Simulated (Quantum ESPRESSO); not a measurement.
# Collinear magnetic orders of KNi2S2 with Quantum ESPRESSO, part 2 of 3

Does KNi2S2 prefer parallel or opposed moments?

Quantum ESPRESSO 7.5; PBE with U = 6 eV on Ni d (ortho-atomic projectors); plane waves with GBRV 1.5 PBE potentials, no spin-orbit coupling.

So far, absolute magnetization (μB): step 2 (run 1, typed as ferro ++) 3.19.

## Step 3: Run 2, typed as antiferro +−

Input file pw.in:

```
&CONTROL
  calculation = 'scf'
  prefix = 'pwscf'
  outdir = './tmp'
  pseudo_dir = './pseudo'
  disk_io = 'nowf'
/
&SYSTEM
  ibrav = 0
  celldm(1) = 8
  nat = 5
  ntyp = 4
  ecutwfc = 40
  ecutrho = 280
  nbnd = 38
  occupations = 'smearing'
  smearing = 'fd'
  degauss = 0.00367493
  nspin = 2
  starting_magnetization(1) = 0
  starting_magnetization(2) = 0.1111
  starting_magnetization(3) = -0.1111
  starting_magnetization(4) = 0
/
&ELECTRONS
  conv_thr = 1d-08
  electron_maxstep = 150
  mixing_beta = 0.3
/
ATOMIC_SPECIES
K      39.0983 k_pbe_v1.4.uspp.F.UPF
Ni1    58.6934 ni_pbe_v1.4.uspp.F.UPF
Ni2    58.6934 ni_pbe_v1.4.uspp.F.UPF
S      32.0600 s_pbe_v1.4.uspp.F.UPF
CELL_PARAMETERS alat
  -0.4477469836535    0.4477469836535    1.5152060283015
   0.4477469836535   -0.4477469836535    1.5152060283015
   0.4477469836535    0.4477469836535   -1.5152060283015
ATOMIC_POSITIONS crystal
K       0.0000000000    0.0000000000    0.0000000000
Ni1     0.7500000000    0.2500000000    0.5000000000
Ni2     0.2500000000    0.7500000000    0.5000000000
S       0.3600000000    0.3600000000    0.0000000000
S       0.6400000000    0.6400000000    0.0000000000
K_POINTS automatic
8 8 8 0 0 0
HUBBARD {ortho-atomic}
U Ni1-3d 6.0000
U Ni2-3d 6.0000
```

Launch:

```
OMP_NUM_THREADS=1 mpirun -n 4 pw.x -nk 4 -in pw.in > pw.out
```

Log:

```text
[banner, memory and clock lines left out]
Program PWSCF v.7.5 starts

     Message from routine setup:
     using ibrav=0 with symmetry is DISCOURAGED, use correct ibrav instead

     bravais-lattice index     =            0
     lattice parameter (alat)  =       8.0000  a.u.
     unit-cell volume          =     622.1097 (a.u.)^3
     number of atoms/cell      =            5
     number of atomic types    =            4
     number of electrons       =        57.00
     number of Kohn-Sham states=           38
     kinetic-energy cutoff     =      40.0000  Ry
     charge density cutoff     =     280.0000  Ry
     scf convergence threshold =      1.0E-08
     mixing beta               =       0.3000
     number of iterations used =            8  plain     mixing
     Exchange-correlation=  SLA  PW   PBX  PBC
                           (   1   4   3   4   0   0   0)
     Hubbard projectors: ortho-atomic
     Hubbard parameters of DFT+U (Dudarev formulation) in eV:
     U(Ni1-3d) =  6.0000
     U(Ni2-3d) =  6.0000

     Internal variables: lda_plus_u =T, lda_plus_u_kind = 0

     Internal variables: orbital_resolved =F, hub_pot_fix =F, apply_U = F

     celldm(1)=   8.000000  celldm(2)=   0.000000  celldm(3)=   0.000000
     celldm(4)=   0.000000  celldm(5)=   0.000000  celldm(6)=   0.000000

     crystal axes: (cart. coord. in units of alat)
               a(1) = (  -0.447747   0.447747   1.515206 )
               a(2) = (   0.447747  -0.447747   1.515206 )
               a(3) = (   0.447747   0.447747  -1.515206 )

     reciprocal axes: (cart. coord. in units 2 pi/alat)
               b(1) = ( -0.000000  1.116702  0.329988 )
               b(2) = (  1.116702 -0.000000  0.329988 )
               b(3) = (  1.116702  1.116702  0.000000 )

     PseudoPot. # 1 for K  read from file:
     k_pbe_v1.4.uspp.F.UPF
     Pseudo is Ultrasoft + core correction, Zval =  9.0

     PseudoPot. # 2 for Ni read from file:
     ni_pbe_v1.4.uspp.F.UPF
     Pseudo is Ultrasoft + core correction, Zval = 18.0

     PseudoPot. # 3 for Ni read from file:
     ni_pbe_v1.4.uspp.F.UPF
     Pseudo is Ultrasoft + core correction, Zval = 18.0

     PseudoPot. # 4 for S  read from file:
     s_pbe_v1.4.uspp.F.UPF
     Pseudo is Ultrasoft + core correction, Zval =  6.0

     atomic species   valence    mass     pseudopotential
     K                 9.00    39.09830     K ( 1.00)
     Ni1              18.00    58.69340     Ni( 1.00)
     Ni2              18.00    58.69340     Ni( 1.00)
     S                 6.00    32.06000     S ( 1.00)

     Starting magnetic structure
     atomic species   magnetization
     K               0.000
     Ni1             0.111
     Ni2            -0.111
     S               0.000

      8 Sym. Ops. (no inversion) found

   Cartesian axes

     site n.     atom                  positions (alat units)
         1        K      tau(   1) = (   0.0000000   0.0000000   0.0000000  )
         2        Ni1    tau(   2) = (   0.0000000   0.4477470   0.7576030  )
         3        Ni2    tau(   3) = (   0.4477470  -0.0000000   0.7576030  )
         4        S      tau(   4) = (   0.0000000  -0.0000000   1.0909483  )
         5        S      tau(   5) = (   0.0000000   0.0000000   1.9394637  )

     number of k points=    59  Fermi-Dirac smearing, width (Ry)=  0.0037
                       cart. coord. in units 2pi/alat
        k(    1) = (   0.0000000   0.0000000   0.0000000), wk =   0.0019531
        k(    2) = (   0.1395878   0.1395878   0.0000000), wk =   0.0078125
        k(    3) = (   0.2791755   0.2791755   0.0000000), wk =   0.0078125
        k(    4) = (   0.4187633   0.4187633   0.0000000), wk =   0.0078125
        k(    5) = (  -0.5583511  -0.5583511   0.0000000), wk =   0.0039062
        [... 54 further k-points ...]

     Dense  grid:    49161 G-vectors     FFT dimensions: (  72,  72,  72)

     Smooth grid:    21333 G-vectors     FFT dimensions: (  54,  54,  54)

     Check: negative core charge=   -0.000007
     Generating pointlists ...
     new r_m :   0.3144 (alat units)  2.5153 (a.u.) for type    1
     new r_m :   0.2303 (alat units)  1.8421 (a.u.) for type    2
     new r_m :   0.2303 (alat units)  1.8421 (a.u.) for type    3
     new r_m :   0.2303 (alat units)  1.8421 (a.u.) for type    4

     Initial potential from superposition of free atoms

     starting charge      52.4965, renormalised to      57.0000

     STARTING HUBBARD OCCUPATIONS:

     =================== HUBBARD OCCUPATIONS ===================
     ------------------------ ATOM    2 ------------------------
     Tr[ns(  2)] (up, down, total) =   5.00000  3.00000  8.00000
     Atomic magnetic moment for atom   2 =   2.00000
     [... lines left out ...]
     ------------------------ ATOM    3 ------------------------
     Tr[ns(  3)] (up, down, total) =   3.00000  5.00000  8.00000
     Atomic magnetic moment for atom   3 =  -2.00000
     [... lines left out ...]
     Number of occupied Hubbard levels =   16.0000

     Atomic wfc used for Hubbard projectors are orthogonalized

     Starting wfcs are   42 randomized atomic wfcs

     Self-consistent Calculation

     iteration #  1     ecut=    40.00 Ry     beta= 0.30
     Davidson diagonalization with overlap
     ethr =  1.00E-02,  avg # of iterations =  6.4

     =================== HUBBARD OCCUPATIONS ===================
     ------------------------ ATOM    2 ------------------------
     Tr[ns(  2)] (up, down, total) =   1.82524  0.68473  2.50997
     Atomic magnetic moment for atom   2 =   1.14051
     [... lines left out ...]
     ------------------------ ATOM    3 ------------------------
     Tr[ns(  3)] (up, down, total) =   0.68431  1.82204  2.50635
     Atomic magnetic moment for atom   3 =  -1.13774
     [... lines left out ...]
     Number of occupied Hubbard levels =    5.0163

     total energy              =    -765.20647655 Ry
     estimated scf accuracy    <      80.47989843 Ry

     total magnetization       =     0.00 Bohr mag/cell
     absolute magnetization    =     2.78 Bohr mag/cell

     iteration #  2     ecut=    40.00 Ry     beta= 0.30
     Davidson diagonalization with overlap
     ethr =  1.00E-02,  avg # of iterations =  4.9

     total energy              =    -787.95011498 Ry
     estimated scf accuracy    <      51.55924629 Ry

     total magnetization       =    -0.00 Bohr mag/cell
     absolute magnetization    =     0.26 Bohr mag/cell

     [... further iterations left out ...]

     iteration # 20     ecut=    40.00 Ry     beta= 0.30
     Davidson diagonalization with overlap
     ethr =  1.50E-10,  avg # of iterations =  2.1

     total energy              =    -791.53528302 Ry
     estimated scf accuracy    <       0.00000007 Ry

     total magnetization       =    -0.00 Bohr mag/cell
     absolute magnetization    =     2.62 Bohr mag/cell

     iteration # 21     ecut=    40.00 Ry     beta= 0.30
     Davidson diagonalization with overlap
     ethr =  1.15E-10,  avg # of iterations =  2.4

     Magnetic moment per site  (integrated on atomic sphere of radius R)
     atom   1 (R=0.314)  charge=  7.9613  magn= -0.0000
     atom   2 (R=0.230)  charge= 16.3425  magn=  1.2042
     atom   3 (R=0.230)  charge= 16.3423  magn= -1.2045
     atom   4 (R=0.230)  charge=  4.0137  magn=  0.0000
     atom   5 (R=0.230)  charge=  4.0137  magn=  0.0000

     End of self-consistent calculation

     =================== HUBBARD OCCUPATIONS ===================
     ------------------------ ATOM    2 ------------------------
     Tr[ns(  2)] (up, down, total) =   4.87772  3.66757  8.54530
     Atomic magnetic moment for atom   2 =   1.21015
     [... lines left out ...]
     ------------------------ ATOM    3 ------------------------
     Tr[ns(  3)] (up, down, total) =   3.66732  4.87776  8.54508
     Atomic magnetic moment for atom   3 =  -1.21043
     [... lines left out ...]
     Number of occupied Hubbard levels =   17.0904

     Number of k-points >= 100: set verbosity='high' to print the bands.

     the Fermi energy is     9.1665 ev

!    total energy              =    -791.53528342 Ry
     estimated scf accuracy    <          8.7E-09 Ry
     smearing contrib. (-TS)   =      -0.00147515 Ry
     internal energy E=F+TS    =    -791.53380827 Ry

     The total energy is F=E-TS. E is the sum of the following terms:
     one-electron contribution =    -742.75686456 Ry
     hartree contribution      =     393.82189500 Ry
     xc contribution           =     -97.40806228 Ry
     ewald contribution        =    -345.49353848 Ry
     Hubbard energy            =       0.30276205 Ry

     total magnetization       =    -0.00 Bohr mag/cell
     absolute magnetization    =     2.62 Bohr mag/cell

     convergence has been achieved in  21 iterations
```

Elapsed: 6 min, on 4 MPI ranks of Arm Neoverse V1, shared host; peak memory 0.99 GiB.

Spin moment in the atom's sphere by atom:

| atom | spin moment in the atom's sphere (μB) |
| --- | --- |
| K1 | 0.00 |
| Ni2 | 1.20 |
| Ni3 | -1.20 |
| S4 | 0.00 |
| S5 | 0.00 |

Read from the output:

```
smearing term TS       : 0.02007 eV
magnetization          : 0 μB
absolute magnetization : 2.624 μB
final state            : antiferromagnetic
```

## Step 4: Start 3: antiferro q=(0,0,1/2) +−−+

This order needs a doubled cell of 10 atoms. The wavevector q is in fractions of the reciprocal vectors of the crystal's primitive cell, as the cells of these inputs are built from it; moments change sign between cells as cos(2π q·R).

Changes to pw.in since step 3:

```diff
@@ -10,3 +10,3 @@
   celldm(1) = 8
-  nat = 5
+  nat = 10
   ntyp = 4
@@ -14,3 +14,3 @@
   ecutrho = 280
-  nbnd = 38
+  nbnd = 72
   occupations = 'smearing'
@@ -25,3 +25,3 @@
 &ELECTRONS
-  conv_thr = 1d-08
+  conv_thr = 2d-08
   electron_maxstep = 150
@@ -37,11 +37,16 @@
    0.4477469836535   -0.4477469836535    1.5152060283015
-   0.4477469836535    0.4477469836535   -1.5152060283015
+   0.8954939673070    0.8954939673070   -3.0304120566030
 ATOMIC_POSITIONS crystal
 K       0.0000000000    0.0000000000    0.0000000000
-Ni1     0.7500000000    0.2500000000    0.5000000000
-Ni2     0.2500000000    0.7500000000    0.5000000000
+K       0.0000000000    0.0000000000    0.5000000000
+Ni1     0.7500000000    0.2500000000    0.2500000000
+Ni2     0.7500000000    0.2500000000    0.7500000000
+Ni2     0.2500000000    0.7500000000    0.2500000000
+Ni1     0.2500000000    0.7500000000    0.7500000000
 S       0.3600000000    0.3600000000    0.0000000000
+S       0.3600000000    0.3600000000    0.5000000000
 S       0.6400000000    0.6400000000    0.0000000000
+S       0.6400000000    0.6400000000    0.5000000000
 K_POINTS automatic
-8 8 8 0 0 0
+8 8 4 0 0 0
 HUBBARD {ortho-atomic}
```

Log:

```text
     [... lines left out ...]
Program PWSCF v.7.5 starts
     [... lines left out ...]
     number of atoms/cell      =           10
     [... lines left out ...]
     number of electrons       =       114.00
     number of Kohn-Sham states=           72
     kinetic-energy cutoff     =      40.0000  Ry
     charge density cutoff     =     280.0000  Ry
     scf convergence threshold =      2.0E-08
     [... lines left out ...]
      8 Sym. Ops., with inversion, found ( 4 have fractional translation)
     [... lines left out ...]
     number of k points=    55  Fermi-Dirac smearing, width (Ry)=  0.0037
     [... lines left out ...]
     iteration # 42     ecut=    40.00 Ry     beta= 0.30
     [... lines left out ...]
[key lines of the parts left out:]
total energy              =   -1582.99658983 Ry
total magnetization       =    -0.95 Bohr mag/cell
```

Elapsed: 41 min, on 4 MPI ranks; peak memory 2.1 GiB.

Residual by cycle:

cycle, log10 residual and a bar from the least value:
```
        1        3.3 ##############################
        5        1.2 ################
        8        0.0 ########
       12       -0.1 ########
       16       -0.3 ######
       19       -0.9 ###
       23       -1.0 ##
       26       -1.0 ##
       30       -0.2 #######
       34       -1.2 
       37       -1.3 
       41       -0.9 ##
```

The run was cut off at its time limit.

After 41 cycles the residual stands at 0.13.

## Step 5: Start 4: antiferro q=(0,0,1/2) +−+−

The cell is doubled to 10 atoms to hold this order.

Changes to pw.in since step 4:

```diff
@@ -43,4 +43,4 @@
 Ni2     0.7500000000    0.2500000000    0.7500000000
-Ni2     0.2500000000    0.7500000000    0.2500000000
-Ni1     0.2500000000    0.7500000000    0.7500000000
+Ni1     0.2500000000    0.7500000000    0.2500000000
+Ni2     0.2500000000    0.7500000000    0.7500000000
 S       0.3600000000    0.3600000000    0.0000000000
```

Log:

```text
     [... lines left out ...]
Program PWSCF v.7.5 starts
     [... lines left out ...]
     number of atoms/cell      =           10
     [... lines left out ...]
     number of electrons       =       114.00
     number of Kohn-Sham states=           72
     kinetic-energy cutoff     =      40.0000  Ry
     charge density cutoff     =     280.0000  Ry
     scf convergence threshold =      2.0E-08
     [... lines left out ...]
      8 Sym. Ops., with inversion, found ( 4 have fractional translation)
     [... lines left out ...]
     number of k points=    55  Fermi-Dirac smearing, width (Ry)=  0.0037
     [... lines left out ...]
     iteration # 37     ecut=    40.00 Ry     beta= 0.30
     [... lines left out ...]
[key lines of the parts left out:]
total energy              =   -1582.92004997 Ry
total magnetization       =     0.22 Bohr mag/cell
```

It took 37 min on 4 MPI ranks; peak memory 2.1 GiB.

Residual by cycle:

cycle, log10 residual and a bar from the least value:
```
        1        3.3 ##############################
        4        1.7 ##################
        7        1.4 ################
       11        0.4 ########
       14       -0.2 ####
       17       -0.3 ####
       20       -0.7 #
       23       -0.7 #
       26       -0.3 ###
       30       -0.7 #
       33       -0.8 
       36       -0.7 #
```

The run was cut off at its time limit.

After 36 cycles the residual stands at 0.20.

(Part 2 of 3 ends here.)

[Logs and program files are shortened in this print: banners, set-up blocks, solver, clock and traceback lines can be left out without a mark of their own.]

[Logs are printed without paths, hosts, clocks, repeated set-up lines and the standing remarks that a program may print on its own settings, such as how far it seeks lower states.]

[Hosts, paths, dates, database ids (printed as entryN), source tags and the programs' standing remarks are cut or masked in the printed files.]

[Where a cell is said to come from a database of computed structures, the database is the Materials Project.]
